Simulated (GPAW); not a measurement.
# InSb3: what the settings do to the optical spectrum, part 2 of 2

Settings are changed, step by step, from a base run on InSb3.

GPAW 26.7.0; DFT, PBE, plane-wave PAW (GPAW data sets), scalar-relativistic, RPA, optical limit.

So far. Step 5 (Carrier damping, 0.4 eV): The Im ε (base run) has a distinct peak at 1.08 eV.  Step 6 (Tetrahedron sum): The centre of weight of the strongest loss peak goes from 13.8 to 16.0 eV, at about the same cost with the bands' step included (this step alone took 44 s, against 33 s).

## 7. A changed input

In this try the input is made faulty on purpose, to show what that does.

df.py reads:

```python
from gpaw.response.df import DielectricFunction

df = DielectricFunction('full.gpw', frequencies={'type': 'nonlinear', 'domega0': 0.03, 'omega2': 8},
                        ecut=30,
                        eta=2.0,
                        nbands=80,
                        rate=0.1,
                        txt='df.txt')
for direction in ['x']:
    df.get_dielectric_function(xc='RPA', direction=direction, filename=f'df_{direction}.csv')
```

The run is started by

```console
OMP_NUM_THREADS=1 python df.py
```

Output:

```text
Using integrator: PointIntegrator
NonLinearFrequencyDescriptor(from 0.000 to 58.991 eV, 486 points)
Nonperiodic BCs:  [False False False]
Using integrator: PointIntegrator
NonLinearFrequencyDescriptor(from 0.000 to 58.991 eV, 486 points)
Nonperiodic BCs:  [False False False]
Using integrator: PointIntegrator

Calculating chi0 body with:
    Ground state adapter containing:
    Number of spins: 1
    Number of kpoints: 512
    Number of irreducible kpoints: 29
    Number of completely occupied states: 26
    Number of partially occupied states: 33

    Linear response parametrization:
    q_c: [0.0, 0.0, 0.0]
    Number of frequency points: 486
    Planewave cutoff: 30.0
    Number of bands: 80
    Number of planewaves: 51
    Broadening (eta): 2.0

Integrating chi0 body.

Symmetries of q_c:
    Direct symmetries (Uq -> q): 48
    Indirect symmetries (TUq -> q): 0
In total 48 allowed symmetries.

29 groups of equivalent kpoints. 94.3359375% reduction.

Integral kind: spectral function

Calculating chi0 optical extensions with:
    Ground state adapter containing:
    Number of spins: 1
    Number of kpoints: 512
    Number of irreducible kpoints: 29
    Number of completely occupied states: 26
    Number of partially occupied states: 33

    Linear response parametrization:
    Number of frequency points: 486
    Planewave cutoff: 30.0
    Number of bands: 80
    Number of planewaves: 51
    Broadening (eta): 2.0
Integrating chi0 head and wings.

Symmetries of q_c:
    Direct symmetries (Uq -> q): 48
    Indirect symmetries (TUq -> q): 0
In total 48 allowed symmetries.

29 groups of equivalent kpoints. 94.3359375% reduction.

Integral kind: spectral function wings

Calculating drude chi0 with:
    Number of frequency points:486
    Plasma frequency decay rate: 0.1 eV

    Ground state adapter containing:
    Number of spins: 1
    Number of kpoints: 512
    Number of irreducible kpoints: 29
    Number of completely occupied states: 26
    Number of partially occupied states: 33

Symmetries of q_c:
    Direct symmetries (Uq -> q): 48
    Indirect symmetries (TUq -> q): 0
In total 48 allowed symmetries.

29 groups of equivalent kpoints. 94.3359375% reduction.

Integral kind: intraband
Plasma frequency:
[[7.65+0.j 0.  +0.j 0.  +0.j]
 [0.  +0.j 7.65+0.j 0.  -0.j]
 [0.  +0.j 0.  -0.j 7.65+0.j]]
```

Wall time 32 s (1 thread of Intel Xeon Platinum 8259CL at 2.50GHz (Skylake/Cascade Lake), shared host); peak memory 0.32 GiB.

The run finished. A setting was moved off its sound value on purpose, so it serves as a test and not as the result.

The fault put into the input: a broadening of electronvolts.

The base run's input doesn't have this fault.

The centre of weight of the strongest loss peak goes from 13.8 to 13.6 eV, at about the same cost with the bands' step included (this step alone took 32 s, against 33 s). The lines are 2 eV wide here and 0.15 eV there, which moves peaks by itself.

The runs together. Im ε against photon energy; read off at these points:

```csv
photon energy (eV),sound run,this run
1,59.5,18.6
2,22.6,9.96
3,11.4,7.31
4,3.28,5.07
5,2.76,3.55
6,2.09,2.55
7,1.31,1.85
8,0.618,1.37
9,0.662,1.06
10,0.535,0.852
11,0.412,0.703
12,0.425,0.598
13,0.320,0.518
14,0.387,0.453
15,0.308,0.394
16,0.231,0.342
17,0.227,0.303
18,0.180,0.274
19,0.287,0.249
20,0.185,0.219
21,0.0953,0.188
22,0.0917,0.166
23,0.102,0.151
24,0.0969,0.140
25,0.0856,0.132
26,0.0760,0.127
```

## 8. Broadening, 0.3 eV

Only the lines' width or shape changes, not the transitions.

Changes to df.py since step 7:

```diff
@@ -4,3 +4,3 @@
                         ecut=30,
-                        eta=2.0,
+                        eta=0.3,
                         nbands=80,
```

The run is started by

```console
OMP_NUM_THREADS=1 python df.py
```

Output:

```text
Using integrator: PointIntegrator
NonLinearFrequencyDescriptor(from 0.000 to 58.991 eV, 486 points)
Nonperiodic BCs:  [False False False]
Using integrator: PointIntegrator
NonLinearFrequencyDescriptor(from 0.000 to 58.991 eV, 486 points)
Nonperiodic BCs:  [False False False]
Using integrator: PointIntegrator

Calculating chi0 body with:
    Ground state adapter containing:
    Number of spins: 1
    Number of kpoints: 512
    Number of irreducible kpoints: 29
    Number of completely occupied states: 26
    Number of partially occupied states: 33

[...]
Integral kind: spectral function wings

Calculating drude chi0 with:
    Number of frequency points:486
    Plasma frequency decay rate: 0.1 eV

    Ground state adapter containing:
    Number of spins: 1
    Number of kpoints: 512
    Number of irreducible kpoints: 29
    Number of completely occupied states: 26
    Number of partially occupied states: 33

Symmetries of q_c:
    Direct symmetries (Uq -> q): 48
    Indirect symmetries (TUq -> q): 0
In total 48 allowed symmetries.

29 groups of equivalent kpoints. 94.3359375% reduction.

Integral kind: intraband
Plasma frequency:
[[7.65+0.j 0.  +0.j 0.  +0.j]
 [0.  +0.j 7.65+0.j 0.  -0.j]
 [0.  +0.j 0.  -0.j 7.65+0.j]]
```

It took 32 s on 1 thread; peak memory 0.32 GiB.

This step gave:

* centre of weight of the strongest loss peak in the window: 13.75 eV

The runs together. Im ε against photon energy; read off at these points:

```csv
photon energy (eV),base run,"broadening, 0.3 eV"
0.50,156,135
1.00,59.5,50.8
1.08,63.2,48.1
1.50,28.7,29.1
2.00,22.6,21.2
2.50,13.6,14.3
3.00,11.4,10.9
3.50,4.58,5.80
4.00,3.28,3.82
4.50,3.09,3.28
5.00,2.76,3.00
5.50,3.35,2.96
6.00,2.09,2.09
6.50,1.24,1.44
7.00,1.31,1.33
7.50,0.865,0.986
8.00,0.618,0.747
8.50,0.717,0.735
9.00,0.662,0.706
9.50,0.614,0.650
10.00,0.535,0.563
10.50,0.453,0.485
11.00,0.412,0.453
11.50,0.487,0.473
12.00,0.425,0.446
12.50,0.434,0.435
13.00,0.320,0.365
13.50,0.377,0.388
14.00,0.387,0.391
14.50,0.374,0.370
15.00,0.308,0.315
15.50,0.236,0.260
16.00,0.231,0.245
16.50,0.210,0.229
17.00,0.227,0.226
17.50,0.191,0.202
18.00,0.180,0.201
18.50,0.239,0.234
19.00,0.287,0.264
19.50,0.253,0.243
20.00,0.185,0.185
20.50,0.115,0.130
21.00,0.0953,0.110
21.50,0.102,0.107
22.00,0.0917,0.103
22.50,0.103,0.106
23.00,0.102,0.105
23.50,0.0961,0.102
24.00,0.0969,0.0999
24.50,0.0930,0.0960
25.00,0.0856,0.0895
25.50,0.0738,0.0806
26.00,0.0760,0.0804
```

The centre of weight of the strongest loss peak hardly moves (13.77 to 13.75 eV), at about the same cost with the bands' step included (this step alone took 32 s, against 33 s).

The Im ε (base run) has a distinct peak at 1.08 eV. 

## 9. The ladder

Missteps, static runs and runs along another axis are left out of this table.

Times include the step that made the bands; memory is that of the last step alone.

Times are for 1 thread of Intel Xeon Platinum 8259CL at 2.50GHz (Skylake/Cascade Lake), shared host. Results by setting:

```csv
no.,run,centre of weight of the strongest loss peak in the window (eV),time,memory (GiB)
1,"dielectric function, RPA",13.77,3.3 min,0.32
2,"carrier damping, 0.4 eV",13.81,3.3 min,0.32
3,tetrahedron sum,15.98,3.5 min,0.33
4,"broadening, 0.3 eV",13.75,3.3 min,0.32
```

## 10. Outcome

```
centre of weight of the strongest loss peak in the window, first axis : 13.8 eV
```

The centre of weight of the loss peak, missteps apart, moves most in “tetrahedron sum” (+16 %). It changes by under 1 % in “carrier damping, 0.4 eV” and “broadening, 0.3 eV”. The carriers' damping of 0.1 eV is typed, not computed; it shapes the response at the lowest energies. Spin-orbit coupling is left out although heavy atoms are present. The curves end at 26 eV, about where the summed bands run out. GPAW's carrier term has the form −ωp²/(ω + i·rate)², which damps like twice the rate and fails at low energy, so the curves leave the lowest energies out. In the base run the sum runs over mesh points 0.18 Å⁻¹ apart with no interpolation, so peaks are partly noise of the mesh, and the Drude plasma energy, a sum over the Fermi surface, isn't converged.

[Machine, clock and banner lines and Python warnings are left out of the logs.]

[Logs are printed without paths, hosts, clocks, repeated set-up lines and the standing remarks that a program may print on its own settings, such as how far it seeks lower states.]

[Hosts, paths, dates, database ids (printed as entryN), source tags and the programs' standing remarks are cut or masked in the printed files.]
